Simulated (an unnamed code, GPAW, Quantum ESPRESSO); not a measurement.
# Bands by layer and vacuum level of monolayer Ta2CS2, part 5 of 8

How far below the vacuum do the levels of monolayer Ta2CS2 lie, and where along the normal do they sit? Spin–orbit coupling is left out of the bands unless a step names it.

unnamed code, Quantum ESPRESSO 7.5 and GPAW 26.7.0; DFT, LDA, plane-wave PAW, default files, scalar-relativistic (the session's first sound run).

So far, work function, upper face (eV): 5.54 in steps 3, 4 and 6.

**7. Projected DOS and spectra**

Level of this step: DFT, LDA, plane waves, ultrasoft GBRV pseudopotentials, scalar-relativistic (Quantum ESPRESSO).

projwfc.x splits the states by atom and shell, which the spectra need, since each shell has its own cross section.

Input file projwfc.in:

```
&projwfc
  prefix = 'pes'
  outdir = './tmp'
  filpdos = 'pes'
  ngauss = 0
  degauss = 0.01102
  DeltaE = 0.05
  Emin = -27.61
  Emax = 14.39
/
```

Command:

```bash
$ OMP_NUM_THREADS=1 mpirun -n 4 projwfc.x -in projwfc.in > projwfc.out
```

Output:

```text
[banner, memory and clock lines left out]
Program PROJWFC v.7.5 starts

          URL

     ./tmp/pes.save/

     IMPORTANT: XC functional enforced from input :
     Exchange-correlation= PZ
                           (   1   1   0   0   0   0   0)
     Any further DFT definition will be discarded
     Please, verify this is what you really want

     negative rho (up, down):  1.897E-01 0.000E+00

     Gaussian broadening (read from input): ngauss,degauss=   0    0.011020

     Calling projwave ....
     one sub-group per band group will be used

     linear algebra parallelized on   4 procs

  Problem Sizes
  natomwfc =           38
  nx       =           19
  nbnd     =           29
  nkstot   =           19
  npwx     =         1331
  nkb      =           94

     Atomic states used for projection
     (read from pseudopotential files):

     state #   1: atom   1 (S  ), wfc  1 (l=0 m= 1)
     state #   2: atom   1 (S  ), wfc  2 (l=1 m= 1)
     state #   3: atom   1 (S  ), wfc  2 (l=1 m= 2)
     state #   4: atom   1 (S  ), wfc  2 (l=1 m= 3)
     state #   5: atom   2 (Ta ), wfc  1 (l=0 m= 1)
     state #   6: atom   2 (Ta ), wfc  2 (l=1 m= 1)
     state #   7: atom   2 (Ta ), wfc  2 (l=1 m= 2)
     state #   8: atom   2 (Ta ), wfc  2 (l=1 m= 3)
     state #   9: atom   2 (Ta ), wfc  3 (l=2 m= 1)
     state #  10: atom   2 (Ta ), wfc  3 (l=2 m= 2)
     state #  11: atom   2 (Ta ), wfc  3 (l=2 m= 3)
     state #  12: atom   2 (Ta ), wfc  3 (l=2 m= 4)
     state #  13: atom   2 (Ta ), wfc  3 (l=2 m= 5)
     state #  14: atom   2 (Ta ), wfc  4 (l=0 m= 1)
     state #  15: atom   2 (Ta ), wfc  5 (l=1 m= 1)
     state #  16: atom   2 (Ta ), wfc  5 (l=1 m= 2)
     state #  17: atom   2 (Ta ), wfc  5 (l=1 m= 3)
     state #  18: atom   3 (C  ), wfc  1 (l=0 m= 1)
     state #  19: atom   3 (C  ), wfc  2 (l=1 m= 1)
     state #  20: atom   3 (C  ), wfc  2 (l=1 m= 2)
     state #  21: atom   3 (C  ), wfc  2 (l=1 m= 3)
     state #  22: atom   4 (Ta ), wfc  1 (l=0 m= 1)
     state #  23: atom   4 (Ta ), wfc  2 (l=1 m= 1)
     state #  24: atom   4 (Ta ), wfc  2 (l=1 m= 2)
     state #  25: atom   4 (Ta ), wfc  2 (l=1 m= 3)
     state #  26: atom   4 (Ta ), wfc  3 (l=2 m= 1)
     state #  27: atom   4 (Ta ), wfc  3 (l=2 m= 2)
     state #  28: atom   4 (Ta ), wfc  3 (l=2 m= 3)
     state #  29: atom   4 (Ta ), wfc  3 (l=2 m= 4)
     state #  30: atom   4 (Ta ), wfc  3 (l=2 m= 5)
     state #  31: atom   4 (Ta ), wfc  4 (l=0 m= 1)
     state #  32: atom   4 (Ta ), wfc  5 (l=1 m= 1)
     state #  33: atom   4 (Ta ), wfc  5 (l=1 m= 2)
     state #  34: atom   4 (Ta ), wfc  5 (l=1 m= 3)
     state #  35: atom   5 (S  ), wfc  1 (l=0 m= 1)
     state #  36: atom   5 (S  ), wfc  2 (l=1 m= 1)
     state #  37: atom   5 (S  ), wfc  2 (l=1 m= 2)
     state #  38: atom   5 (S  ), wfc  2 (l=1 m= 3)

 k =   0.0000000000  0.0000000000  0.0000000000
==== e(   1) =   -66.04683 eV ====
     psi = 0.467*[#   5]+0.467*[#  22]+0.017*[#  15]+0.017*[#  32]+0.011*[#  14]
          +0.011*[#  31]+0.003*[#  18]+0.003*[#   2]+0.003*[#  36]+0.002*[#   1]
          +0.002*[#  35]
    |psi|^2 = 1.000
==== e(   2) =   -65.99879 eV ====
     psi = 0.448*[#   5]+0.448*[#  22]+0.028*[#  15]+0.028*[#  32]+0.019*[#  19]
          +0.005*[#  14]+0.005*[#  31]+0.005*[#   9]+0.005*[#  26]+0.004*[#   2]
          +0.004*[#  36]
    |psi|^2 = 1.000
==== e(   3) =   -32.91201 eV ====
     psi = 0.475*[#   6]+0.475*[#  23]+0.013*[#  15]+0.013*[#  32]+0.010*[#  18]
          +0.003*[#   2]+0.003*[#  36]+0.002*[#   1]+0.002*[#  35]+0.001*[#  14]
          +0.001*[#  31]
    |psi|^2 = 1.000
==== e(   4) =   -32.44304 eV ====
     psi = 0.244*[#   7]+0.244*[#   8]+0.244*[#  24]+0.244*[#  25]+0.006*[#  16]
          +0.006*[#  17]+0.006*[#  33]+0.006*[#  34]
    |psi|^2 = 1.000
==== e(   5) =   -32.44304 eV ====
     psi = 0.244*[#   7]+0.244*[#   8]+0.244*[#  24]+0.244*[#  25]+0.006*[#  16]
          +0.006*[#  17]+0.006*[#  33]+0.006*[#  34]
    |psi|^2 = 1.000
==== e(   6) =   -32.36818 eV ====
     psi = 0.488*[#   6]+0.488*[#  23]+0.006*[#  14]+0.006*[#  31]+0.003*[#   1]
          +0.003*[#  35]+0.002*[#   2]+0.002*[#  36]+0.001*[#  19]
    |psi|^2 = 1.000
==== e(   7) =   -32.36000 eV ====
     psi = 0.238*[#   7]+0.238*[#   8]+0.238*[#  24]+0.238*[#  25]+0.010*[#  16]
          +0.010*[#  17]+0.010*[#  33]+0.010*[#  34]+0.004*[#  20]+0.004*[#  21]

    |psi|^2 = 1.000
==== e(   8) =   -32.36000 eV ====
     psi = 0.238*[#   7]+0.238*[#   8]+0.238*[#  24]+0.238*[#  25]+0.010*[#  16]
          +0.010*[#  17]+0.010*[#  33]+0.010*[#  34]+0.004*[#  20]+0.004*[#  21]

    |psi|^2 = 1.000
==== e(   9) =   -12.43940 eV ====
     psi = 0.238*[#  14]+0.238*[#  31]+0.191*[#   1]+0.191*[#  35]+0.101*[#  18]
          +0.013*[#   5]+0.013*[#  22]+0.007*[#   2]+0.007*[#  36]
    |psi|^2 = 0.999
==== e(  10) =   -11.72234 eV ====
     psi = 0.247*[#   1]+0.247*[#  35]+0.169*[#  15]+0.169*[#  32]+0.061*[#  14]
          +0.061*[#  31]+0.011*[#  19]+0.008*[#   5]+0.008*[#  22]+0.005*[#   6]
          +0.005*[#  23]+0.003*[#   2]+0.003*[#  36]
    |psi|^2 = 0.999
==== e(  11) =    -9.53657 eV ====
     psi = 0.276*[#  18]+0.180*[#  15]+0.180*[#  32]+0.122*[#   1]+0.122*[#  35]
          +0.019*[#   6]+0.019*[#  23]+0.019*[#  14]+0.019*[#  31]+0.011*[#   5]
          +0.011*[#  22]+0.009*[#   9]+0.009*[#  26]
    |psi|^2 = 0.998
==== e(  12) =    -5.19008 eV ====
     psi = 0.263*[#  19]+0.209*[#   9]+0.209*[#  26]+0.077*[#   2]+0.077*[#  36]
          +0.034*[#   1]+0.034*[#  35]+0.034*[#  14]+0.034*[#  31]+0.010*[#   5]
          +0.010*[#  22]
    |psi|^2 = 0.995
==== e(  13) =    -2.74051 eV ====
     psi = 0.195*[#  20]+0.195*[#  21]+0.106*[#  12]+0.106*[#  13]+0.106*[#  29]
          +0.106*[#  30]+0.031*[#  10]+0.031*[#  11]+0.031*[#  27]+0.031*[#  28]
          +0.015*[#   3]+0.015*[#   4]+0.015*[#  37]+0.015*[#  38]
    |psi|^2 = 0.998
==== e(  14) =    -2.74051 eV ====
     psi = 0.195*[#  20]+0.195*[#  21]+0.106*[#  12]+0.106*[#  13]+0.106*[#  29]
          +0.106*[#  30]+0.031*[#  10]+0.031*[#  11]+0.031*[#  27]+0.031*[#  28]
          +0.015*[#   3]+0.015*[#   4]+0.015*[#  37]+0.015*[#  38]
    |psi|^2 = 0.998
==== e(  15) =    -1.73569 eV ====
     psi = 0.345*[#   2]+0.345*[#  36]+0.106*[#  18]+0.081*[#   9]+0.081*[#  26]
          +0.004*[#   1]+0.004*[#  35]+0.004*[#   6]+0.004*[#  23]+0.003*[#  14]
          +0.003*[#  31]+0.002*[#   5]+0.002*[#  22]
    |psi|^2 = 0.989
==== e(  16) =     0.06439 eV ====
     psi = 0.381*[#   2]+0.381*[#  36]+0.153*[#  19]+0.031*[#   9]+0.031*[#  26]
          +0.003*[#   6]+0.003*[#  23]+0.003*[#  15]+0.003*[#  32]+0.002*[#  14]
          +0.002*[#  31]
    |psi|^2 = 0.994
[...]
+0.020*[#  32]+0.010*[#  18]+0.001*[#   1]+0.001*[#  35]
[...]
+0.002*[#  10]+0.002*[#  11]+0.002*[#  27]+0.002*[#  28]
[...]
+0.002*[#  10]+0.002*[#  11]+0.002*[#  27]+0.002*[#  28]
[...]
+0.004*[#  16]+0.004*[#  17]+0.004*[#  33]+0.004*[#  34]
[...]
+0.004*[#  16]+0.004*[#  17]+0.004*[#  33]+0.004*[#  34]
[...]
+0.022*[#   1]+0.022*[#  35]+0.003*[#   2]+0.003*[#  36]
[...]
+0.059*[#  29]+0.059*[#  30]
[...]
+0.059*[#  29]+0.059*[#  30]
[...]
+0.017*[#   1]+0.017*[#  35]+0.002*[#   9]+0.002*[#  26]
[...]
k =   0.0000000000  0.0962250449  0.0000000000
[...]
+0.002*[#   2]+0.002*[#  36]+0.002*[#  18]
[...]
+0.002*[#  14]+0.002*[#  31]+0.001*[#  15]+0.001*[#  32]
[...]
+0.004*[#  14]+0.004*[#  31]+0.003*[#  20]+0.003*[#  21]
[...]
+0.001*[#   2]+0.001*[#  36]
[...]
+0.002*[#  28]
[...]
+0.010*[#  22]
[...]
+0.002*[#   5]+0.002*[#  22]
[...]
+0.001*[#  17]+0.001*[#  33]+0.001*[#  34]
[...]
+0.004*[#  15]+0.004*[#  32]
[...]
+0.002*[#  34]
[...]
+0.001*[#  33]+0.001*[#  34]+0.001*[#  20]+0.001*[#  21]
[...]
+0.005*[#   1]+0.005*[#  35]+0.003*[#  14]+0.003*[#  31]
[...]
+0.002*[#  17]+0.002*[#  33]+0.002*[#  34]
[...]
+0.002*[#  17]+0.002*[#  33]+0.002*[#  34]
[...]
+0.001*[#  16]+0.001*[#  17]+0.001*[#  33]+0.001*[#  34]
[...]
+0.002*[#  17]+0.002*[#  33]+0.002*[#  34]
[...]
+0.004*[#  36]+0.001*[#  18]
[...]
+0.007*[#  36]+0.006*[#  14]+0.006*[#  31]
[...]
+0.061*[#  27]+0.061*[#  28]
[...]
+0.002*[#  38]
[...]
k =   0.0000000000  0.1924500897  0.0000000000
[...]
+0.002*[#   2]+0.002*[#  36]
[...]
+0.001*[#  21]+0.001*[#  36]
[...]
+0.001*[#  15]+0.001*[#  32]
[...]
+0.003*[#  33]+0.003*[#  34]
[...]
+0.001*[#  24]+0.001*[#  25]
[...]
+0.001*[#  25]
[...]
+0.001*[#   6]+0.001*[#  23]
[...]
+0.002*[#  34]
[...]
+0.001*[#  18]
[...]
+0.007*[#  17]+0.007*[#  33]+0.007*[#  34]
[...]
+0.002*[#  32]
[...]
+0.001*[#  17]+0.001*[#  33]+0.001*[#  34]
[...]
+0.001*[#  34]
[...]
k =   0.0000000000  0.2886751346  0.0000000000
[...]
+0.003*[#  36]+0.002*[#   1]+0.002*[#  35]
[...]
+0.007*[#  17]+0.007*[#  33]+0.007*[#  34]
[...]
+0.002*[#  38]+0.002*[#   6]+0.002*[#  23]
[...]
+0.001*[#  24]+0.001*[#  25]
[...]
k =   0.0000000000  0.3849001794  0.0000000000
[...]
k =   0.0000000000  0.4811252243  0.0000000000
[...]
k =   0.0000000000 -0.5773502692  0.0000000000
[...]
k =   0.0833333333  0.1443375673  0.0000000000
[...]
+0.002*[#  36]
[...]
+0.009*[#  32]
[...]
k =   0.0833333333  0.2405626122  0.0000000000
[...]
+0.012
[... cut ...]
]+0.006*[#  33]
[...]
+0.001*[#  25]
[...]
+0.004*[#  31]+0.002*[#   2]+0.002*[#  36]
[...]
+0.002*[#  34]+0.002*[#   1]+0.002*[#  35]
[...]
+0.001*[#  33]+0.001*[#  34]
[...]
+0.003*[#  22]
[...]
k =   0.1666666667  0.2886751346  0.0000000000
[...]
+0.004*[#  14]+0.004*[#  31]
[...]
+0.004*[#  34]+0.002*[#   2]+0.002*[#  36]
[...]
+0.002*[#  14]+0.002*[#  31]+0.001*[#   1]+0.001*[#  35]
[...]
+0.001*[#   2]+0.001*[#  36]
[...]
+0.001*[#  31]
[...]
+0.005*[#  19]+0.002*[#  20]+0.002*[#  21]
[...]
+0.002*[#  37]+0.002*[#  38]
[...]
+0.001*[#   8]+0.001*[#  24]+0.001*[#  25]
[...]
+0.004*[#  24]+0.004*[#  25]+0.001*[#   9]+0.001*[#  26]
[...]
+0.002*[#  25]
[...]
+0.003*[#   7]+0.003*[#   8]+0.003*[#  24]+0.003*[#  25]
[...]
+0.002*[#  16]+0.002*[#  17]+0.002*[#  33]+0.002*[#  34]
[...]
+0.003*[#  34]+0.002*[#  15]+0.002*[#  32]
[...]
+0.001*[#  16]+0.001*[#  17]+0.001*[#  33]+0.001*[#  34]
[...]
+0.002*[#   9]+0.002*[#  26]
[...]
+0.003*[#  16]+0.003*[#  17]+0.003*[#  33]+0.003*[#  34]
[...]
+0.003*[#  20]+0.003*[#  21]
[...]
+0.001*[#  32]
[...]
==== e(  25) =     5.35534 eV ====
     psi = 0.116*[#  12]+0.116*[#  13]+0.116*[#  29]+0.116*[#  30]+0.070*[#  10]
[...]
+0.002*[#  33]+0.002*[#  34]
    |psi|^2 = 0.963
==== e(  26) =     5.74517 eV ====
     psi = 0.153*[#  10]+0.153*[#  11]+0.153*[#  27]+0.153*[#  28]+0.036*[#  20]
[...]
+0.002*[#  16]+0.002*[#  17]+0.002*[#  33]+0.002*[#  34]
    |psi|^2 = 0.941
==== e(  27) =     5.82697 eV ====
     psi = 0.132*[#   9]+0.132*[#  26]+0.063*[#  19]+0.060*[#   3]+0.060*[#   4]
[...]
+0.001*[#  20]+0.001*[#  21]+0.001*[#  32]
    |psi|^2 = 0.972
==== e(  28) =     7.30468 eV ====
     psi = 0.127*[#  19]+0.082*[#  10]+0.082*[#  11]+0.082*[#  27]+0.082*[#  28]
[...]
+0.001*[#  35]
    |psi|^2 = 0.903
==== e(  29) =     8.36284 eV ====
     psi = 0.244*[#  18]+0.048*[#  10]+0.048*[#  11]+0.048*[#  27]+0.048*[#  28]
          +0.028*[#  14]+0.028*[#  31]+0.025*[#  15]+0.025*[#  32]+0.020*[#  12]
          +0.020*[#  13]+0.020*[#  29]+0.020*[#  30]+0.016*[#   3]+0.016*[#   4]
          +0.016*[#  37]+0.016*[#  38]+0.012*[#  20]+0.012*[#  21]+0.010*[#   1]
          +0.010*[#  35]+0.006*[#   9]+0.006*[#  26]
    |psi|^2 = 0.746

 k =   0.1666666667  0.3849001795  0.0000000000
==== e(   1) =   -66.01317 eV ====
     psi = 0.443*[#   5]+0.443*[#  22]+0.019*[#  16]+0.019*[#  17]+0.019*[#  33]
          +0.019*[#  34]+0.006*[#  14]+0.006*[#  20]+0.006*[#  21]+0.006*[#  31]
          +0.003*[#  15]+0.003*[#  32]
    |psi|^2 = 1.000
==== e(   2) =   -65.98900 eV ====
     psi = 0.472*[#   5]+0.472*[#  22]+0.010*[#  14]+0.010*[#  31]+0.005*[#  15]
          +0.005*[#  19]+0.005*[#  32]+0.003*[#  16]+0.003*[#  17]+0.003*[#  33]
          +0.003*[#  34]+0.002*[#  20]+0.002*[#  21]+0.001*[#   2]+0.001*[#  36]

    |psi|^2 = 1.000
==== e(   3) =   -32.89285 eV ====
     psi = 0.159*[#   6]+0.159*[#  23]+0.158*[#   7]+0.158*[#   8]+0.158*[#  24]
          +0.158*[#  25]+0.012*[#  18]+0.004*[#  16]+0.004*[#  17]+0.004*[#  33]
          +0.004*[#  34]+0.003*[#  14]+0.003*[#  31]+0.002*[#  20]+0.002*[#  21]
          +0.001*[#   3]+0.001*[#   4]+0.001*[#  37]+0.001*[#  38]
    |psi|^2 = 1.000
```

This step gave:

```yaml
share_of_occupied_states_in_no_projected_shell: 0.0051 of the occupied states in the window
dos_at_the_fermi_level: 1.688 states/eV/cell
```

Maxima picked by a test of local sharpness, so broad peaks and shoulders can be missing; peaks within 0.45 eV of a curve's cut are left out. Valence peaks, by row, the first 40 of 54 rows:

| photon energy (eV) | binding energy (eV) | height (% of the maximum within 13 eV) | main shell | its share (%) |
| --- | --- | --- | --- | --- |
| 21.2 | 7.448 | 12.94 | Ta 5d | 53.73 |
| 21.2 | 6.998 | 21.41 | Ta 5d | 51.87 |
| 21.2 | 6.548 | 26.07 | Ta 5d | 50.17 |
| 21.2 | 5.848 | 44.48 | Ta 5d | 47.74 |
| 21.2 | 4.898 | 100 | Ta 5d | 51.84 |
| 21.2 | 4.298 | 48.92 | Ta 5d | 57.09 |
| 21.2 | 3.748 | 40.48 | Ta 5d | 51.29 |
| 21.2 | 3.498 | 41.94 | Ta 5d | 50.24 |
| 21.2 | 2.448 | 54.78 | S 3p | 47.08 |
| 21.2 | 1.248 | 26.37 | Ta 5d | 54.69 |
| 21.2 | 0.6976 | 26.15 | Ta 5d | 68.99 |
| 21.2 | 0.09759 | 12.83 | Ta 5d | 68.99 |
| 60 | 12.85 | 44.09 | S 3s | 66.27 |
| 60 | 11.85 | 38.25 | C 2s | 57.32 |
| 60 | 7.448 | 13.52 | Ta 5d | 52.36 |
| 60 | 6.998 | 22.56 | Ta 5d | 50.09 |
| 60 | 6.548 | 27.61 | Ta 5d | 48.19 |
| 60 | 5.848 | 45.73 | Ta 5d | 47.22 |
| 60 | 4.898 | 100 | Ta 5d | 52.71 |
| 60 | 4.248 | 50.24 | Ta 5d | 56.85 |
| 60 | 3.748 | 42.41 | Ta 5d | 49.78 |
| 60 | 3.498 | 44.32 | Ta 5d | 48.35 |
| 60 | 2.498 | 58.05 | S 3p | 45.85 |
| 60 | 1.248 | 26.78 | Ta 5d | 54.77 |
| 60 | 0.6976 | 26.61 | Ta 5d | 68.94 |
| 60 | 0.09759 | 13.01 | Ta 5d | 69.15 |
| 1487 | 12.75 | 93.87 | S 3s | 77.27 |
| 1487 | 11.9 | 43.26 | Ta 5d | 37.83 |
| 1487 | 7.448 | 14.76 | Ta 5d | 77.89 |
| 1487 | 6.998 | 23.96 | Ta 5d | 76.57 |
| 1487 | 6.548 | 28.54 | Ta 5d | 75.69 |
| 1487 | 5.848 | 47.32 | Ta 5d | 74.06 |
| 1487 | 4.898 | 100 | Ta 5d | 85.56 |
| 1487 | 4.248 | 58.31 | Ta 5d | 79.5 |
| 1487 | 3.748 | 48.87 | Ta 5d | 70.12 |
| 1487 | 3.498 | 51.54 | Ta 5d | 67.48 |
| 1487 | 2.448 | 65.08 | Ta 5d | 62.02 |
| 1487 | 1.248 | 30.34 | Ta 5d | 78.45 |
| 1487 | 0.6976 | 34.02 | Ta 5d | 87.53 |
| 1487 | 0.09759 | 16.6 | Ta 5d | 87.99 |

Spectra as before, but with a recipe of its own (widths, and in some runs the light), which changes peak heights and what is resolved: Gaussian 0.15 eV, Lorentzian 0.1 eV plus 0 times the binding energy, linear light, analyser at 10°, emission 0° from the normal, Fermi edge at 20 K; some photon energies differ too.

(Part 5 of 8 ends here.)

[Logs are printed without paths, hosts, clocks, repeated set-up lines and the standing remarks that a program may print on its own settings, such as how far it seeks lower states.]

[Hosts, paths, dates, database ids (printed as entryN), source tags and the programs' standing remarks are cut or masked in the printed files.]

[Maps of the electrostatic potential energy from the unnamed code leave out the sawtooth potential of an applied field or a dipole correction, so their vacuum need not be flat; work functions include it.]
